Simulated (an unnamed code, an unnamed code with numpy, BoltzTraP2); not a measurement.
# Band extrema and thermoelectric coefficients of VO, part 4 of 4

Aim: where do the bands of VO have their extrema, how heavy are electrons and holes, and what Seebeck coefficient follows?

unnamed code; DFT PBEsol+U, scalar-relativistic, plane waves, PAW.

So far. Step 5 (Bands over the whole zone): No band crosses the Fermi level on this path. Step 8 (Effective masses): The refined gap is 2.353 eV, within a few meV of the value on the ground-state mesh.

### 9. Transport from the interpolated bands

The bands are interpolated by star functions and summed on a fine mesh. With rigid bands and one relaxation time τ, the Seebeck coefficient is free of τ and the conductivities scale with it.

This step: DFT PBEsol+U, scalar-relativistic, plane waves, PAW (unnamed code with numpy post-processing).

Numbers from this step:

| Quantity | Value |
| --- | --- |
| hole density-of-states mass at 300 K | 26.8 m_e, all valleys |
| electron density-of-states mass at 300 K | 0.421 m_e, all valleys; rough where light |
| gap used | 2.353 eV |

Rigid bands, constant relaxation time; rows that the mesh does not resolve are left out; y agrees with x. Transport, by row, the first 40 of 48 rows:

| T (K) | doping (cm^-3, + holes) | mu - E_VBM (eV) | S x (uV/K) | S z (uV/K) | sigma/tau x (1/(Ω m s)) | sigma/tau z (1/(Ω m s)) | kappa_e/tau x (W/(m K s)) | kappa_e/tau z (W/(m K s)) | S² sigma/tau x (W/(m K² s)) | S² sigma/tau z (W/(m K² s)) | R_H, B along z (cm³/C) | Lorenz number (1e-8 V²/K²) | conductivity mass (m_e) | minority/majority carriers | mean S with tau ~ 1/DOS (uV/K) |
| --- | --- | --- | --- | --- | --- | --- | --- | --- | --- | --- | --- | --- | --- | --- | --- |
| 300 | -1.00e21 | 2.825 | -39.1 | -36.1 | 2.96e19 | 2.66e19 | 2.37e14 | 2.11e14 | 4.52e10 | 3.46e10 | -0.00108 | 2.66 | 0.986 | 1.20e-47 | 11.6 |
| 300 | -3.00e20 | 2.646 | -38.7 | -37.8 | 1.24e19 | 1.16e19 | 9.11e13 | 8.46e13 | 1.86e10 | 1.65e10 | -0.0159 | 2.44 | 0.696 | 4.10e-44 | 3.3 |
| 300 | -1.00e20 | 2.516 | -63.5 | -61.6 | 5.31e18 | 5.05e18 | 3.64e13 | 3.46e13 | 2.14e10 | 1.91e10 | -0.0583 | 2.28 | 0.54 | 1.90e-41 | -24.1 |
| 300 | -3.00e19 | 2.425 | -119.8 | -117.8 | 1.79e18 | 1.75e18 | 1.12e13 | 1.08e13 | 2.57e10 | 2.43e10 | -0.204 | 2.08 | 0.475 | 2.10e-39 | -75.6 |
| 300 | -1.00e19 | 2.375 | -194 | -192.2 | 6.24e17 | 6.13e17 | 3.66e12 | 3.54e12 | 2.35e10 | 2.27e10 | -0.619 | 1.95 | 0.454 | 4.40e-38 | -144.5 |
| 300 | -3.00e18 | 2.335 | -289.1 | -287.7 | 1.90e17 | 1.88e17 | 1.08e12 | 1.04e12 | 1.59e10 | 1.55e10 | -2.07 | 1.87 | 0.446 | 6.80e-37 | -236.7 |
| 300 | -1.00e18 | 2.304 | -381.2 | -379.9 | 6.38e16 | 6.30e16 | 3.57e11 | 3.45e11 | 9.28e9 | 9.08e9 | -6.21 | 1.85 | 0.443 | 6.80e-36 | -327.7 |
| 300 | -1.00e17 | 2.244 | -578.4 | -577.1 | 6.40e15 | 6.31e15 | 3.56e10 | 3.44e10 | 2.14e9 | 2.10e9 | -62.1 | 1.84 | 0.442 | 7.10e-34 | -524.4 |
| 300 | 1.00e17 | 0.2704 | 1119 | 1070 | 5.55e14 | 8.82e13 | 2.44e9 | 3.12e8 | 6.95e8 | 1.01e8 | -15.1 | 1.45 | 7.05 | 7.10e-34 | 1087 |
| 300 | 1.00e18 | 0.2108 | 920.5 | 871.5 | 5.55e15 | 8.82e14 | 2.44e10 | 3.12e9 | 4.71e9 | 6.70e8 | -1.51 | 1.45 | 7.05 | 7.10e-36 | 888.3 |
| 300 | 3.00e18 | 0.1824 | 825.8 | 776.8 | 1.67e16 | 2.65e15 | 7.33e10 | 9.35e9 | 1.14e10 | 1.60e9 | -0.505 | 1.45 | 7.05 | 7.90e-37 | 793.7 |
| 300 | 1.00e19 | 0.1513 | 722.1 | 673.1 | 5.55e16 | 8.82e15 | 2.44e11 | 3.11e10 | 2.90e10 | 4.00e9 | -0.152 | 1.45 | 7.05 | 7.10e-38 | 690 |
| 300 | 3.00e19 | 0.1228 | 627.4 | 578.5 | 1.67e17 | 2.64e16 | 7.33e11 | 9.34e10 | 6.56e10 | 8.84e9 | -0.0508 | 1.45 | 7.05 | 7.90e-39 | 595.5 |
| 300 | 1.00e20 | 0.0916 | 523.8 | 474.9 | 5.55e17 | 8.78e16 | 2.44e12 | 3.11e11 | 1.52e11 | 1.98e10 | -0.0155 | 1.44 | 7.06 | 7.00e-40 | 492.4 |
| 300 | 3.00e20 | 0.0627 | 429.5 | 380.7 | 1.66e18 | 2.61e17 | 7.30e12 | 9.31e11 | 3.07e11 | 3.78e10 | -0.00537 | 1.44 | 7.07 | 7.70e-41 | 399.5 |
| 300 | 1.00e21 | 0.03 | 326.9 | 278.5 | 5.53e18 | 8.42e17 | 2.41e13 | 3.07e12 | 5.91e11 | 6.53e10 | -0.00183 | 1.44 | 7.1 | 6.50e-42 | 301.9 |
| 600 | -1.00e21 | 2.802 | -87.9 | -81.7 | 2.99e19 | 2.66e19 | 5.53e14 | 4.77e14 | 2.31e11 | 1.78e11 | -0.00145 | 3.05 | 0.977 | 2.70e-23 | 16.1 |
| 600 | -3.00e20 | 2.625 | -85.9 | -82.8 | 1.19e19 | 1.10e19 | 1.90e14 | 1.72e14 | 8.77e10 | 7.56e10 | -0.0153 | 2.64 | 0.729 | 2.70e-21 | -6.7 |
| 600 | -1.00e20 | 2.494 | -124.9 | -121.9 | 4.89e18 | 4.63e18 | 6.65e13 | 6.19e13 | 7.64e10 | 6.88e10 | -0.0567 | 2.25 | 0.586 | 1.00e-19 | -57.3 |
| 600 | -3.00e19 | 2.391 | -201.2 | -198.1 | 1.63e18 | 1.56e18 | 2.00e13 | 1.88e13 | 6.58e10 | 6.13e10 | -0.2 | 2.03 | 0.527 | 2.50e-18 | -136.2 |
| 600 | -1.00e19 | 2.321 | -286.5 | -283.4 | 5.60e17 | 5.42e17 | 6.61e12 | 6.23e12 | 4.60e10 | 4.35e10 | -0.607 | 1.95 | 0.508 | 3.00e-17 | -221.3 |
| 600 | -3.00e18 | 2.253 | -386.7 | -383.7 | 1.70e17 | 1.65e17 | 1.98e12 | 1.86e12 | 2.55e10 | 2.43e10 | -2.03 | 1.92 | 0.502 | 3.60e-16 | -321.3 |
| 600 | -1.00e18 | 2.195 | -480.4 | -477.4 | 5.69e16 | 5.52e16 | 6.58e11 | 6.21e11 | 1.31e10 | 1.26e10 | -6.1 | 1.91 | 0.5 | 3.40e-15 | -414.8 |
| 600 | -1.00e17 | 2.075 | -678.3 | -675.3 | 5.70e15 | 5.53e15 | 6.57e10 | 6.20e10 | 2.62e9 | 2.52e9 | -61 | 1.9 | 0.499 | 3.40e-13 | -612.7 |
| 600 | 1.00e17 | 0.5909 | 1169 | 1140 | 5.27e14 | 6.06e13 | 3.82e9 | 4.74e8 | 7.20e8 | 78700000 | -28.3 | 1.21 | 7.58 | 3.40e-13 | - |
| 600 | 1.00e18 | 0.4719 | 970.4 | 941.4 | 5.27e15 | 6.06e14 | 3.82e10 | 4.74e9 | 4.97e9 | 5.37e8 | -2.83 | 1.21 | 7.58 | 3.40e-15 | 984.9 |
| 600 | 3.00e18 | 0.4151 | 875.7 | 846.8 | 1.58e16 | 1.82e15 | 1.15e11 | 1.42e10 | 1.21e10 | 1.30e9 | -0.944 | 1.21 | 7.58 | 3.80e-16 | 890.3 |
| 600 | 1.00e19 | 0.3528 | 772 | 743 | 5.27e16 | 6.06e15 | 3.82e11 | 4.74e10 | 3.14e10 | 3.34e9 | -0.283 | 1.21 | 7.58 | 3.40e-17 | 786.5 |
| 600 | 3.00e19 | 0.296 | 677.3 | 648.4 | 1.58e17 | 1.82e16 | 1.15e12 | 1.42e11 | 7.26e10 | 7.64e9 | -0.0944 | 1.21 | 7.58 | 3.80e-18 | 691.9 |
| 600 | 1.00e20 | 0.2336 | 573.5 | 544.7 | 5.27e17 | 6.05e16 | 3.82e12 | 4.75e11 | 1.73e11 | 1.79e10 | -0.0284 | 1.21 | 7.58 | 3.40e-19 | 588.2 |
| 600 | 3.00e20 | 0.1763 | 478.8 | 450.1 | 1.58e18 | 1.81e17 | 1.15e13 | 1.43e12 | 3.62e11 | 3.66e10 | -0.0095 | 1.22 | 7.59 | 3.80e-20 | 493.8 |
| 600 | 1.00e21 | 0.1126 | 374.8 | 346.9 | 5.26e18 | 5.95e17 | 3.85e13 | 4.77e12 | 7.39e11 | 7.15e10 | -0.00289 | 1.22 | 7.6 | 3.30e-21 | 390.8 |
| 900 | -1.00e21 | 2.765 | -136 | -125.7 | 2.99e19 | 2.62e19 | 8.70e14 | 7.26e14 | 5.53e11 | 4.13e11 | -0.00178 | 3.19 | 0.984 | 4.80e-15 | 9.1 |
| 900 | -3.00e20 | 2.588 | -146.6 | -139.2 | 1.12e19 | 1.02e19 | 3.17e14 | 2.73e14 | 2.40e11 | 1.98e11 | -0.0142 | 3.09 | 0.779 | 1.60e-13 | -29.9 |
| 900 | -1.00e20 | 2.452 | -192.4 | -186.3 | 4.37e18 | 4.09e18 | 1.09e14 | 9.59e13 | 1.62e11 | 1.42e11 | -0.0535 | 2.72 | 0.659 | 2.70e-12 | -94.6 |
| 900 | -3.00e19 | 2.332 | -274.2 | -268.6 | 1.42e18 | 1.34e18 | 3.25e13 | 2.90e13 | 1.07e11 | 9.71e10 | -0.191 | 2.49 | 0.606 | 4.20e-11 | -183.9 |
| 900 | -1.00e19 | 2.238 | -362 | -356.5 | 4.86e17 | 4.62e17 | 1.08e13 | 9.65e12 | 6.37e10 | 5.87e10 | -0.582 | 2.42 | 0.589 | 4.20e-10 | -273.7 |
| 900 | -3.00e18 | 2.142 | -463.2 | -457.8 | 1.47e17 | 1.40e17 | 3.23e12 | 2.89e12 | 3.16e10 | 2.94e10 | -1.95 | 2.39 | 0.583 | 4.90e-9 | -375.6 |
| 900 | -1.00e18 | 2.055 | -557.2 | -551.8 | 4.92e16 | 4.69e16 | 1.08e12 | 9.64e11 | 1.53e10 | 1.43e10 | -5.86 | 2.38 | 0.582 | 4.50e-8 | -469.7 |
| 900 | -1.00e17 | 1.876 | -755.2 | -749.9 | 4.93e15 | 4.69e15 | 1.08e11 | 9.64e10 | 2.81e9 | 2.64e9 | -58.6 | 2.38 | 0.581 | 4.50e-6 | -667.9 |

Mean of the diagonal. Seebeck coefficient against p-type doping:

| p-type doping (cm^-3) | 300 K (μV/K) | 600 K (μV/K) | 900 K (μV/K) |
| --- | --- | --- | --- |
| 1.0e17 | 1103 | 1159 | 1188 |
| 1.0e18 | 904 | 961 | 990 |
| 3.0e18 | 810 | 866 | 895 |
| 1.0e19 | 706 | 762 | 791 |
| 3.0e19 | 611 | 668 | 696 |
| 1.0e20 | 508 | 564 | 593 |
| 3.0e20 | 413 | 469 | 498 |
| 1.0e21 | 311 | 366 | 394 |

The density of states has structure finer than the step of the table below, so its rows give means over 0.1 eV, whole bins alone (the curve runs from -1.5 to 3.84 eV). Peaks (eV: height): -1.04: 3.85, -0.06: 16.9, 3.78: 9.20.

The density of states by energy, zero at the valence-band maximum; means over each step:

| energy (eV) | density of states (states/eV/cell) |
| --- | --- |
| -1.4 | 1.67 |
| -1.3 | 2.45 |
| -1.2 | 3.23 |
| -1.1 | 3.61 |
| -1.0 | 3.26 |
| -0.9 | 2.70 |
| -0.8 | 2.56 |
| -0.7 | 2.00 |
| -0.6 | 2.34 |
| -0.5 | 3.04 |
| -0.4 | 3.91 |
| -0.3 | 4.68 |
| -0.2 | 6.43 |
| -0.1 | 9.35 |
| 0.0 | 3.30 |
| 0.1 | 0 |
| 0.2 | 0 |
| 0.3 | 0 |
| 0.4 | 0 |
| 0.5 | 0 |
| 0.6 | 0 |
| 0.7 | 0 |
| 0.8 | 0 |
| 0.9 | 0 |
| 1.0 | 0 |
| 1.1 | 0 |
| 1.2 | 0 |
| 1.3 | 0 |
| 1.4 | 0 |
| 1.5 | 0 |
| 1.6 | 0 |
| 1.7 | 0 |
| 1.8 | 0 |
| 1.9 | 0 |
| 2.0 | 0 |
| 2.1 | 0 |
| 2.2 | 0 |
| 2.3 | 3.0e-4 |
| 2.4 | 0.0157 |
| 2.5 | 0.0375 |
| 2.6 | 0.0658 |
| 2.7 | 0.120 |
| 2.8 | 0.211 |
| 2.9 | 0.465 |
| 3.0 | 0.847 |
| 3.1 | 1.29 |
| 3.2 | 1.97 |
| 3.3 | 2.31 |
| 3.4 | 3.05 |
| 3.5 | 3.67 |
| 3.6 | 4.53 |
| 3.7 | 6.28 |

Settings: bands on 18×18×18 points, 3239 star functions (5 a point), sums on 120×120×120; no shift of the gap.

### 10. The same bands in BoltzTraP2

A public code on the same bands checks the own sums.

This step: DFT PBEsol+U, scalar-relativistic, plane waves, PAW; rigid bands, constant relaxation time (BoltzTraP2 26.3.1).

Command:

```sh
$ btp2 -vv -n 2 interpolate -m 8 -e -0.11 -E 0.11 boltztrap.boltztrap
$ btp2 -vv -n 2 integrate interpolation.bt2 300:1000:300
```

Numbers of over 12 decimals in the logs are rounded to 6 here.

Output:

```text
[... loader messages cut ...]
INFO    │ successfully loaded a VASP calculation
INFO    │ Fermi energy: 0.567663
INFO    │ Number of independent second-order linear response tensors: 2
INFO    │ Nvalence (before BANDANA) = 38.0
INFO    │ BANDANA output
INFO    │ 16 0.437985 0.497702 True
INFO    │ 17 0.477993 0.520003 True
INFO    │ 18 0.492567 0.524417 True
INFO    │ 19 0.610906 0.669875 True
INFO    │ 20 0.630459 0.673246 True
INFO    │ 21 0.630459 0.701283 True
INFO    │ 22 0.674667 0.726103 True
INFO    │ 45 0.437985 0.497702 True
INFO    │ 46 0.477993 0.520003 True
INFO    │ 47 0.492567 0.524417 True
INFO    │ 48 0.610906 0.669875 True
INFO    │ 49 0.630459 0.673246 True
INFO    │ 50 0.630459 0.701283 True
INFO    │ 51 0.674667 0.726103 True
INFO    │ Nvalence (after BANDANA chops off low and high lying bands) = 6.0
INFO    │ there are 580 irreducible k points in the input
INFO    │ 4640 irreducible k points have been requested
INFO    │ 12 unique rotations
INFO    │ 55680 total k points in the sphere
INFO    │ 4852 irreducible k points have been generated
INFO    │ the interpolation took 0.962 s
INFO    │ about to save the results to <dir>
INFO    │ saving the results took 0.238 s
INFO    │ successfully loaded a BT2 calculation
INFO    │ Fermi energy: 0.567663
INFO    │ sucessfully loaded interpolation.bt2
INFO
```

Elapsed: 5.5 s, on 2 threads of AMD EPYC 9R45, shared host; peak memory 1.3 GiB; 7.8 s of CPU time.

Resolved: 1.6 or more steps of the interpolation mesh to the thermal or Fermi wavevector, and some 400 points in the thermal shell; interpolated between the rows of .condtens and .halltens to the stated doping; y agrees with x. Transport, by row:

| T (K) | doping (cm^-3, + holes) | mu - E_VBM (eV) | S x (uV/K) | S z (uV/K) | sigma/tau x (1/(Ω m s)) | sigma/tau z (1/(Ω m s)) | kappa_e/tau x (W/(m K s)) | kappa_e/tau z (W/(m K s)) | R_H xyz, B along z (cm³/C) | resolved by the mesh |
| --- | --- | --- | --- | --- | --- | --- | --- | --- | --- | --- |
| 300 | -1.00e21 | 2.825 | -39.3 | -36 | 2.96e19 | 2.66e19 | 2.37e14 | 2.11e14 | -0.0011 | yes |
| 300 | -3.00e20 | 2.646 | -41.7 | -38.1 | 1.24e19 | 1.15e19 | 9.09e13 | 8.55e13 | -0.0159 | yes |
| 300 | -1.00e20 | 2.516 | -61.5 | -63.4 | 5.33e18 | 5.03e18 | 3.62e13 | 3.47e13 | -0.0581 | yes |
| 300 | -3.00e19 | 2.426 | -122.2 | -118.5 | 1.81e18 | 1.77e18 | 1.11e13 | 1.08e13 | -0.202 | no |
| 300 | -1.00e19 | 2.375 | -195.4 | -193.6 | 6.19e17 | 6.11e17 | 3.72e12 | 3.56e12 | -0.625 | no |
| 300 | -1.00e18 | 2.304 | -380.9 | -378.9 | 6.31e16 | 6.25e16 | 3.64e11 | 3.56e11 | -6.29 | no |
| 300 | 1.00e18 | 0.211 | 919.1 | 870.5 | 5.57e15 | 8.84e14 | 2.42e10 | 3.10e9 | -1.51 | yes |
| 300 | 1.00e19 | 0.1514 | 721 | 672.3 | 5.57e16 | 8.84e15 | 2.46e11 | 3.14e10 | -0.151 | yes |
| 300 | 3.00e19 | 0.123 | 626.5 | 577.7 | 1.67e17 | 2.65e16 | 7.38e11 | 9.44e10 | -0.0506 | yes |
| 300 | 1.00e20 | 0.0917 | 522.9 | 474.1 | 5.57e17 | 8.80e16 | 2.46e12 | 3.14e11 | -0.0154 | yes |
| 300 | 3.00e20 | 0.0628 | 428.6 | 380 | 1.67e18 | 2.61e17 | 7.36e12 | 9.40e11 | -0.00537 | yes |
| 300 | 1.00e21 | 0.0301 | 326.2 | 278 | 5.54e18 | 8.42e17 | 2.43e13 | 3.10e12 | -0.00183 | yes |
| 600 | -1.00e21 | 2.802 | -87.8 | -81.7 | 2.99e19 | 2.67e19 | 5.53e14 | 4.76e14 | -0.00147 | yes |
| 600 | -3.00e20 | 2.626 | -86.5 | -82.7 | 1.18e19 | 1.10e19 | 1.90e14 | 1.72e14 | -0.0153 | yes |
| 600 | -1.00e20 | 2.494 | -124.3 | -122 | 4.89e18 | 4.64e18 | 6.66e13 | 6.18e13 | -0.0568 | yes |
| 600 | -3.00e19 | 2.392 | -201.3 | -198.3 | 1.63e18 | 1.57e18 | 1.98e13 | 1.88e13 | -0.199 | yes |
| 600 | -1.00e19 | 2.321 | -286.9 | -283.8 | 5.61e17 | 5.42e17 | 6.57e12 | 6.23e12 | -0.607 | yes |
| 600 | -1.00e18 | 2.195 | -480.8 | -477.6 | 5.69e16 | 5.52e16 | 6.53e11 | 6.20e11 | -6.11 | yes |
| 600 | 1.00e18 | 0.4719 | 969.8 | 940.6 | 5.27e15 | 6.05e14 | 3.74e10 | 4.57e9 | -2.83 | yes |
| 600 | 1.00e19 | 0.3529 | 771.7 | 742.8 | 5.27e16 | 6.06e15 | 3.82e11 | 4.72e10 | -0.283 | yes |
| 600 | 3.00e19 | 0.296 | 677.1 | 648.2 | 1.58e17 | 1.82e16 | 1.15e12 | 1.42e11 | -0.0942 | yes |
| 600 | 1.00e20 | 0.2337 | 573.3 | 544.5 | 5.27e17 | 6.05e16 | 3.83e12 | 4.75e11 | -0.0283 | yes |
| 600 | 3.00e20 | 0.1764 | 478.6 | 450 | 1.58e18 | 1.81e17 | 1.15e13 | 1.43e12 | -0.00948 | yes |
| 600 | 1.00e21 | 0.1127 | 374.6 | 346.7 | 5.26e18 | 5.95e17 | 3.86e13 | 4.77e12 | -0.00288 | yes |
| 900 | -1.00e21 | 2.765 | -136 | -125.6 | 2.99e19 | 2.62e19 | 8.69e14 | 7.25e14 | -0.00179 | yes |
| 900 | -3.00e20 | 2.588 | -146.8 | -139 | 1.11e19 | 1.02e19 | 3.16e14 | 2.73e14 | -0.0142 | yes |
| 900 | -1.00e20 | 2.452 | -192.2 | -186.3 | 4.37e18 | 4.10e18 | 1.09e14 | 9.59e13 | -0.0536 | yes |
| 900 | -3.00e19 | 2.332 | -274.2 | -268.7 | 1.42e18 | 1.35e18 | 3.25e13 | 2.89e13 | -0.191 | yes |
| 900 | -1.00e19 | 2.238 | -362 | -356.6 | 4.87e17 | 4.63e17 | 1.08e13 | 9.63e12 | -0.582 | yes |
| 900 | -1.00e18 | 2.056 | -557.1 | -551.8 | 4.92e16 | 4.69e16 | 1.07e12 | 9.58e11 | -5.87 | yes |
| 900 | 1.00e18 | 0.7429 | 992.4 | 982.4 | 5.10e15 | 5.34e14 | 4.97e10 | 6.91e9 | -2.5 | yes |
| 900 | 1.00e19 | 0.5645 | 794.2 | 784.6 | 5.10e16 | 5.34e15 | 5.06e11 | 7.11e10 | -0.25 | yes |
| 900 | 3.00e19 | 0.4791 | 699.6 | 690 | 1.53e17 | 1.60e16 | 1.52e12 | 2.14e11 | -0.0832 | yes |
| 900 | 1.00e20 | 0.3856 | 595.8 | 586.4 | 5.10e17 | 5.34e16 | 5.08e12 | 7.18e11 | -0.025 | yes |
| 900 | 3.00e20 | 0.2999 | 501.1 | 491.8 | 1.53e18 | 1.60e17 | 1.53e13 | 2.16e12 | -0.00832 | yes |
| 900 | 1.00e21 | 0.2049 | 397 | 388.4 | 5.09e18 | 5.30e17 | 5.12e13 | 7.23e12 | -0.00249 | yes |

Where its mesh resolves the carriers it lies within 3 µV/K of the own sums, in the mean over directions.

### 11. Summary of results

```json
{
 "gap": "2.353 eV, indirect",
 "valence-band maximum": "k = (0.08, 0.08, -0.38)",
 "conduction-band minimum": "Γ",
 "electron masses (mₑ)": "0.398, 0.398, 0.4",
 "hole masses (mₑ)": "2.83, 7.64, 17.7",
 "hole valleys": "6",
 "Seebeck coefficient at 300 K, n-type 1e19 cm⁻³ (x, y, z)": "-194, -194, -192 µV/K",
 "Seebeck coefficient at 300 K, p-type 1e19 cm⁻³ (x, y, z)": "722, 722, 673 µV/K"
}
```

What this shows: VO has an indirect gap of 2.35 eV at this level, from k = (0.08, 0.08, -0.38) to Γ, with conductivity masses of 0.40 mₑ (from the curvature) for electrons and 5.5 mₑ for holes. The conduction valley is nearly isotropic. At 1e20 cm⁻³ and 300 K the power factor over τ is larger for holes, by a factor of 5.2; equal relaxation times are assumed, which favours heavy bands. BoltzTraP2 and the finer own interpolation differ by 0 µV/K in the median over 33 shared points, 2 at most. Between 1e17 and 1e18 cm⁻³ the Seebeck coefficient of holes falls by 198 µV/K, the (k/e) ln 10 = 198 µV/K a decade of a non-degenerate gas. At 300 K and 1e18 cm⁻³ the holes give a Lorenz number of 1.45e-8 V²/K², against 1.86e-8 for one parabolic band: bands that are flat along one direction or narrow against kT pull it down (1.49e-8 in two dimensions). Holes this heavy tend to trap themselves as small polarons, for which band transport fails. Semilocal functionals usually give gaps that are too small, and light masses that are too light along with them. The magnetic state is the one reached from the typed moments and may not be the lowest. A valley off the symmetry points is so flat that its masses mean little at room temperature. Heavy hole masses rest on level differences of a few meV, which the changing plane-wave count disturbs at this cutoff; they can be off by a quarter.

[Launcher and loader lines and one remark on files are left out of these logs.]

[Logs are printed without paths, hosts, clocks, repeated set-up lines and the standing remarks that a program may print on its own settings, such as how far it seeks lower states.]

[Hosts, paths, dates, database ids (printed as entryN), source tags and the programs' standing remarks are cut or masked in the printed files.]
